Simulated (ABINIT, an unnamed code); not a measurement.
# Hf (Hafnium): phonons and their coupling to the electrons

How strong is the electron-phonon coupling in Hf (Hafnium)?

Program: ABINIT 10.8.3. Level of theory: DFT PBE, scalar-relativistic, plane waves, PseudoDojo norm-conserving pseudopotentials. Results are calculated unless marked as measured.

## 1. The structure

It takes space group P6_3/mmc (No. 194, hexagonal). Conventional cell: a = 3.197 Å, b = 3.197 Å, c = 5.058 Å, α = 90.00°, β = 90.00°, γ = 120.00°. Hf has 12 Hf at 3.13 to 3.20 Å nearest.

## 2. A probe with smearing

A first run with smearing and empty bands tells whether the crystal has a gap, which decides between fixed occupations and smearing later on.

probe.abi reads:

```
# ground state
tolvrs 1.0d-08
prtden 1
prtwf 1

# basis, mesh and filling
ecut 25.0
ngkpt 6 6 4
nshiftk 1
shiftk 0.0 0.0 0.0
istwfk *1
occopt 7
tsmear 0.005
nband 19
nstep 100
diemac 9.0
prtebands 0
prtgsr 0

# cell and atoms
acell 6.040887503 6.040887503 9.557856793
rprim 
    1.0 0.0 0.0
    -0.5 0.8660254038 0.0
    0.0 0.0 1.0
ntypat 1
znucl 72
natom 2
typat 1 1
xred 
    1/3 2/3 0.25
    2/3 1/3 0.75
pp_dirpath "./pseudo"
pseudos "Hf.upf"
```

Command:

```bash
$ OMP_NUM_THREADS=1 mpirun -n 16 abinit probe.abi > probe.log
```

Numbers of over 12 decimals in the logs are rounded to 6 here.

probe.abo, the main output file:

```text
[banners, grids, parts of the stress and lines that vanish by symmetry left out]
- input  file    -> probe.abi
- output file    -> probe.abo
- root for input  files -> probei
[...]
Symmetries : space group P6_3/m m c (#194); Bravais hP (primitive hexag.)
[...]
mpw =        1824          nfft =       40500          nkpt =          21
[...]
== DATASET  1 ==================================================================
[...]
-    --> not optimal distribution: autoparal keyword recommended in input file <--
[...]
cutoff_energies: {ecut:  25.0, pawecutdg:  -1.0, }
[...]
ETOT  1  -112.77360684469    -1.128E+02 1.188E-01 1.731E+01
 ETOT  2  -112.82613507267    -5.253E-02 2.222E-02 8.420E-01
 ETOT  3  -112.82638427401    -2.492E-04 3.789E-03 6.678E-04
 ETOT  4  -112.82638450719    -2.332E-07 1.818E-03 6.981E-06
 ETOT  5  -112.82638450876    -1.575E-09 1.237E-03 9.073E-08
 ETOT  6  -112.82638450878    -1.870E-11 1.022E-03 8.180E-10
 At SCF step    6       vres2   =  8.18E-10 < tolvrs=  1.00E-08 =>converged.
[...]
sigma(1 1)= -5.40083969E-06  sigma(3 2)=  0.00000000E+00
  sigma(2 2)= -5.40084010E-06  sigma(3 1)=  0.00000000E+00
  sigma(3 3)= -3.61351593E-05  sigma(2 1)=  0.00000000E+00
[...]
convergence: {deltae: -1.870E-11, res2:  8.180E-10, residm:  1.022E-03, diffor: null, }
etotal    :  -1.12826385E+02
[...]
sigma(1 1)= -5.40083969E-06  sigma(3 2)=  0.00000000E+00
  sigma(2 2)= -5.40084010E-06  sigma(3 1)=  0.00000000E+00
  sigma(3 3)= -3.61351593E-05  sigma(2 1)=  0.00000000E+00
[...]
- sigma(1 1)= -1.58898190E-01  sigma(3 2)=  0.00000000E+00
- sigma(2 2)= -1.58898202E-01  sigma(3 1)=  0.00000000E+00
- sigma(3 3)= -1.06313309E+00  sigma(2 1)=  0.00000000E+00
[...]
fcart      1.3372100814E-28  7.7203860043E-29 -0.0000000000E+00
           strten     -5.4008396892E-06 -5.4008401039E-06 -3.6135159292E-05
================================================================================

[key lines of the parts left out:]
pressure_GPa:   4.6031E-01
```

The job ended after 3.2 s (16 MPI ranks of Arm Neoverse V2, shared host; 48 s of CPU time).

Read from the output:

```
volume per atom   : 22.38 Å³
pressure          : 0.4603 GPa
gap on the k-mesh : 0 eV
```

No gap opens on this mesh, so smearing is kept; the printed pressure holds the stress of the finite basis too.

## 3. Relaxation

The harmonic expansion needs vanishing forces, and a free crystal bears no stress, so cell and atoms are brought to rest. Stress is more sensitive to the basis than forces are: the last 3 Ha under the cutoff are smoothed with ecutsm, and the cutoff is raised above that of the later runs.

relax.abi reads:

```
# relaxation
ionmov 2
optcell 2
dilatmx 1.08
ntime 40
tolmxf 1.0d-05
tolvrs 1.0d-14
prtwf 0
prtden 0
chksymtnons 0

# basis, mesh and filling
ecut 32.0
ecutsm 3.0
ngkpt 12 12 6
nshiftk 1
shiftk 0.0 0.0 0.0
istwfk *1
occopt 7
tsmear 0.01
nband 19
nstep 100
diemac 1000000.0
prtebands 0
prtgsr 0

# cell and atoms
acell 6.040887503 6.040887503 9.557856793
rprim 
    1.0 0.0 0.0
    -0.5 0.8660254038 0.0
    0.0 0.0 1.0
ntypat 1
znucl 72
natom 2
typat 1 1
xred 
    1/3 2/3 0.25
    2/3 1/3 0.75
pp_dirpath "./pseudo"
pseudos "Hf.upf"
```

Command:

```bash
$ OMP_NUM_THREADS=1 mpirun -n 16 abinit relax.abi > relax.log
```

relax.abo, the main output file:

```text
[banners, grids, parts of the stress and lines that vanish by symmetry left out]
- input  file    -> relax.abi
- output file    -> relax.abo
- root for input  files -> relaxi
[...]
Symmetries : space group P6_3/m m c (#194); Bravais hP (primitive hexag.)
[...]
mpw =        3333          nfft =       69984          nkpt =          76
[...]
== DATASET  1 ==================================================================
[...]
cutoff_energies: {ecut:  32.0, pawecutdg:  -1.0, }
[...]
ETOT  1  -112.77650937044    -1.128E+02 1.388E-01 2.647E+01
 ETOT  2  -112.82839246049    -5.188E-02 3.155E-02 3.679E-01
 ETOT  3  -112.82846794814    -7.549E-05 5.314E-03 5.566E-03
 ETOT  4  -112.82846867105    -7.229E-07 3.768E-03 3.058E-05
 ETOT  5  -112.82846867457    -3.522E-09 3.916E-03 3.674E-07
[...]
At SCF step    9       vres2   =  1.12E-15 < tolvrs=  1.00E-14 =>converged.
[...]
sigma(1 1)= -2.87912388E-05  sigma(3 2)=  0.00000000E+00
  sigma(2 2)= -2.87912392E-05  sigma(3 1)=  0.00000000E+00
  sigma(3 3)= -3.27541809E-05  sigma(2 1)=  0.00000000E+00
[...]
convergence: {deltae: -1.108E-12, res2:  1.118E-15, residm:  4.144E-04, diffor: null, }
etotal    :  -1.12828469E+02
[...]
ETOT  1  -112.82845908086    -1.128E+02 3.374E-04 2.179E-01
[...]
At SCF step    8       vres2   =  1.53E-15 < tolvrs=  1.00E-14 =>converged.
[...]
sigma(1 1)= -1.88804690E-05  sigma(3 2)=  0.00000000E+00
  sigma(2 2)= -1.88804694E-05  sigma(3 1)=  0.00000000E+00
  sigma(3 3)= -2.19095191E-05  sigma(2 1)=  0.00000000E+00
[...]
convergence: {deltae: -1.421E-13, res2:  1.526E-15, residm:  4.875E-05, diffor: null, }
etotal    :  -1.12828489E+02
[...]
ETOT  1  -112.82838814015    -1.128E+02 3.247E-05 8.451E-01
[...]
At SCF step    8       vres2   =  6.12E-15 < tolvrs=  1.00E-14 =>converged.
[...]
sigma(1 1)=  2.50912005E-07  sigma(3 2)=  0.00000000E+00
  sigma(2 2)=  2.50911596E-07  sigma(3 1)=  0.00000000E+00
  sigma(3 3)= -8.29977903E-07  sigma(2 1)=  0.00000000E+00
[...]
convergence: {deltae: -2.402E-12, res2:  6.120E-15, residm:  5.913E-06, diffor: null, }
etotal    :  -1.12828505E+02
[...]
ETOT  1  -112.82850541779    -1.128E+02 5.029E-06 6.008E-05
[...]
At SCF step    6       vres2   =  1.46E-15 < tolvrs=  1.00E-14 =>converged.
[...]
sigma(1 1)=  3.40721540E-07  sigma(3 2)=  0.00000000E+00
  sigma(2 2)=  3.40721132E-07  sigma(3 1)=  0.00000000E+00
  sigma(3 3)= -5.89307664E-07  sigma(2 1)=  0.00000000E+00
[...]
convergence: {deltae:  4.547E-13, res2:  1.462E-15, residm:  3.080E-06, diffor: null, }
etotal    :  -1.12828505E+02
[...]
ETOT  1  -112.82850538151    -1.128E+02 6.035E-06 3.221E-04
[...]
At SCF step    7       vres2   =  6.12E-16 < tolvrs=  1.00E-14 =>converged.
[...]
sigma(1 1)=  3.16443609E-07  sigma(3 2)=  0.00000000E+00
  sigma(2 2)=  3.16443201E-07  sigma(3 1)=  0.00000000E+00
  sigma(3 3)= -1.77550461E-08  sigma(2 1)=  0.00000000E+00
[...]
convergence: {deltae:  1.791E-12, res2:  6.118E-16, residm:  3.357E-06, diffor: null, }
etotal    :  -1.12828505E+02
[...]
ETOT  1  -112.82850543349    -1.128E+02 2.825E-06 7.238E-05
[...]
At SCF step    6       vres2   =  9.09E-15 < tolvrs=  1.00E-14 =>converged.
[...]
sigma(1 1)=  1.31802625E-07  sigma(3 2)=  0.00000000E+00
  sigma(2 2)=  1.31802217E-07  sigma(3 1)=  0.00000000E+00
  sigma(3 3)=  7.78683493E-08  sigma(2 1)=  0.00000000E+00
[...]
convergence: {deltae: -2.132E-13, res2:  9.095E-15, residm:  2.153E-06, diffor: null, }
etotal    :  -1.12828505E+02
[...]
ETOT  1  -112.82850544461    -1.128E+02 2.107E-06 2.283E-05
[...]
ETOT  5  -112.82850544799    -1.478E-12 1.638E-06 1.861E-13
 ETOT  6  -112.82850544799     9.663E-13 1.915E-06 2.328E-15
 At SCF step    6       vres2   =  2.33E-15 < tolvrs=  1.00E-14 =>converged.
[...]
sigma(1 1)=  1.43071814E-08  sigma(3 2)=  0.00000000E+00
  sigma(2 2)=  1.43067731E-08  sigma(3 1)=  0.00000000E+00
  sigma(3 3)=  2.48200720E-08  sigma(2 1)=  0.00000000E+00
[...]
convergence: {deltae:  9.663E-13, res2:  2.328E-15, residm:  1.915E-06, diffor: null, }
etotal    :  -1.12828505E+02
[...]
At Broyd/MD step   7, gradients are converged :
[...]
sigma(1 1)=  1.43071814E-08  sigma(3 2)=  0.00000000E+00
  sigma(2 2)=  1.43067731E-08  sigma(3 1)=  0.00000000E+00
  sigma(3 3)=  2.48200720E-08  sigma(2 1)=  0.00000000E+00
[...]
- sigma(1 1)=  4.20931809E-04  sigma(3 2)=  0.00000000E+00
- sigma(2 2)=  4.20919798E-04  sigma(3 1)=  0.00000000E+00
- sigma(3 3)=  7.30231730E-04  sigma(2 1)=  0.00000000E+00
[...]
fcart      2.2231881049E-29  1.1552024257E-28 -0.0000000000E+00
           strten      1.4307181391E-08  1.4306773133E-08  2.4820072036E-08
================================================================================

[key lines of the parts left out:]
pressure_GPa:  -5.2403E-04
Total energy (etotal) [Ha]= -1.12828505447992E+02
```

Wall time 52 s (16 MPI ranks).

Step by step:

| step | energy less that of the first step (eV) | largest force (eV/Å) | volume (Å³) |
| --- | --- | --- | --- |
| 1 | 0.0000 | 0.0000 | 44.76 |
| 2 | -0.0006 | 0.0000 | 44.88 |
| 3 | -0.0010 | 0.0000 | 45.12 |
| 4 | -0.0010 | 0.0000 | 45.12 |
| 5 | -0.0010 | 0.0000 | 45.12 |
| 6 | -0.0010 | 0.0000 | 45.12 |
| 7 | -0.0010 | 0.0000 | 45.12 |

| conventional cell, symmetrised | before | after | change |
| --- | --- | --- | --- |
| a (Å) | 3.197 | 3.205 | +0.2 % |
| b (Å) | 3.197 | 3.205 | +0.2 % |
| c (Å) | 5.058 | 5.074 | +0.3 % |
| volume (Å³/atom) | 22.38 | 22.56 | +0.8 % |

The relaxed structure:

```cif
data_structure
_symmetry_space_group_name_H-M 'P 1'
_symmetry_Int_Tables_number 1
_cell_length_a 3.2046
_cell_length_b 3.2046
_cell_length_c 5.0736
_cell_angle_alpha 90.000
_cell_angle_beta 90.000
_cell_angle_gamma 120.000
_cell_volume 45.12
loop_
_atom_site_label
_atom_site_type_symbol
_atom_site_fract_x
_atom_site_fract_y
_atom_site_fract_z
_atom_site_occupancy
Hf1 Hf 0.33333 0.66667 0.25000 1
Hf2 Hf 0.66667 0.33333 0.75000 1
```

Numbers from this step:

```yaml
volume_per_atom: 22.56 Å³
pressure: -5.24e-4 GPa
```

The volume changes by +0.8 % in this run and stands +0.8 % from the first cell.

## 4. Ground state

The response is built on these wavefunctions, so the potential is converged far more tightly than an energy would need. Smearing stays on, as the first look found no gap above 0.3 eV.

gs.abi reads:

```
# ground state
tolvrs 1.0d-16
prtden 1
prtwf 1

# basis, mesh and filling
ecut 25.0
ngkpt 12 12 6
nshiftk 1
shiftk 0.0 0.0 0.0
istwfk *1
occopt 7
tsmear 0.01
nband 19
nstep 100
diemac 1000000.0
prtebands 0
prtgsr 0

# cell and atoms
acell 6.055819607 6.055819607 9.587652379
rprim 
    1.0 0.0 0.0
    -0.5 0.8660254038 0.0
    0.0 0.0 1.0
ntypat 1
znucl 72
natom 2
typat 1 1
xred 
    1/3 2/3 0.25
    2/3 1/3 0.75
pp_dirpath "./pseudo"
pseudos "Hf.upf"
```

Command:

```bash
$ OMP_NUM_THREADS=1 mpirun -n 16 abinit gs.abi > gs.log
```

gs.abo, the main output file:

```text
[banners, grids, parts of the stress and lines that vanish by symmetry left out]
- input  file    -> gs.abi
- output file    -> gs.abo
- root for input  files -> gsi
[...]
Symmetries : space group P6_3/m m c (#194); Bravais hP (primitive hexag.)
[...]
mpw =        1846          nfft =       40500          nkpt =          76
[...]
== DATASET  1 ==================================================================
[...]
cutoff_energies: {ecut:  25.0, pawecutdg:  -1.0, }
[...]
ETOT  1  -112.78028603547    -1.128E+02 1.182E-01 1.673E+01
 ETOT  2  -112.82793145110    -4.765E-02 1.235E-02 3.874E-01
 ETOT  3  -112.82805707449    -1.256E-04 6.587E-03 1.533E-03
 ETOT  4  -112.82805743583    -3.613E-07 2.251E-03 1.543E-05
 ETOT  5  -112.82805743927    -3.441E-09 8.739E-04 2.043E-07
[...]
ETOT  9  -112.82805743931     1.705E-13 4.021E-04 4.623E-16
 ETOT 10  -112.82805743931     2.274E-13 4.483E-04 9.386E-18
 At SCF step   10       vres2   =  9.39E-18 < tolvrs=  1.00E-16 =>converged.
[...]
sigma(1 1)=  1.93192334E-05  sigma(3 2)=  0.00000000E+00
  sigma(2 2)=  1.93192330E-05  sigma(3 1)=  0.00000000E+00
  sigma(3 3)=  1.93520476E-05  sigma(2 1)=  0.00000000E+00
[...]
convergence: {deltae:  2.274E-13, res2:  9.386E-18, residm:  4.483E-04, diffor: null, }
etotal    :  -1.12828057E+02
[...]
sigma(1 1)=  1.93192334E-05  sigma(3 2)=  0.00000000E+00
  sigma(2 2)=  1.93192330E-05  sigma(3 1)=  0.00000000E+00
  sigma(3 3)=  1.93520476E-05  sigma(2 1)=  0.00000000E+00
[...]
- sigma(1 1)=  5.68391471E-01  sigma(3 2)=  0.00000000E+00
- sigma(2 2)=  5.68391459E-01  sigma(3 1)=  0.00000000E+00
- sigma(3 3)=  5.69356898E-01  sigma(2 1)=  0.00000000E+00
[...]
fcart     -0.0000000000E+00 -0.0000000000E+00  1.1503415433E-25
           strten      1.9319233426E-05  1.9319233018E-05  1.9352047620E-05
================================================================================

[key lines of the parts left out:]
pressure_GPa:  -5.6871E-01
```

It took 7 s on 16 MPI ranks.

Numbers from this step:

```
pressure : -0.5687 GPa
```

The cell stands at -0.57 GPa: the relaxation ran with a smoothed and higher cutoff, and the difference is a stress of the finite basis.

(Continued in part 2 of 6.)

[Host names and launcher messages were left out of these logs when they were recorded.]

[Logs are printed without paths, hosts, clocks, repeated set-up lines and the standing remarks that a program may print on its own settings, such as how far it seeks lower states.]

[Hosts, paths, dates, database ids (printed as entryN), source tags and the programs' standing remarks are cut or masked in the printed files.]
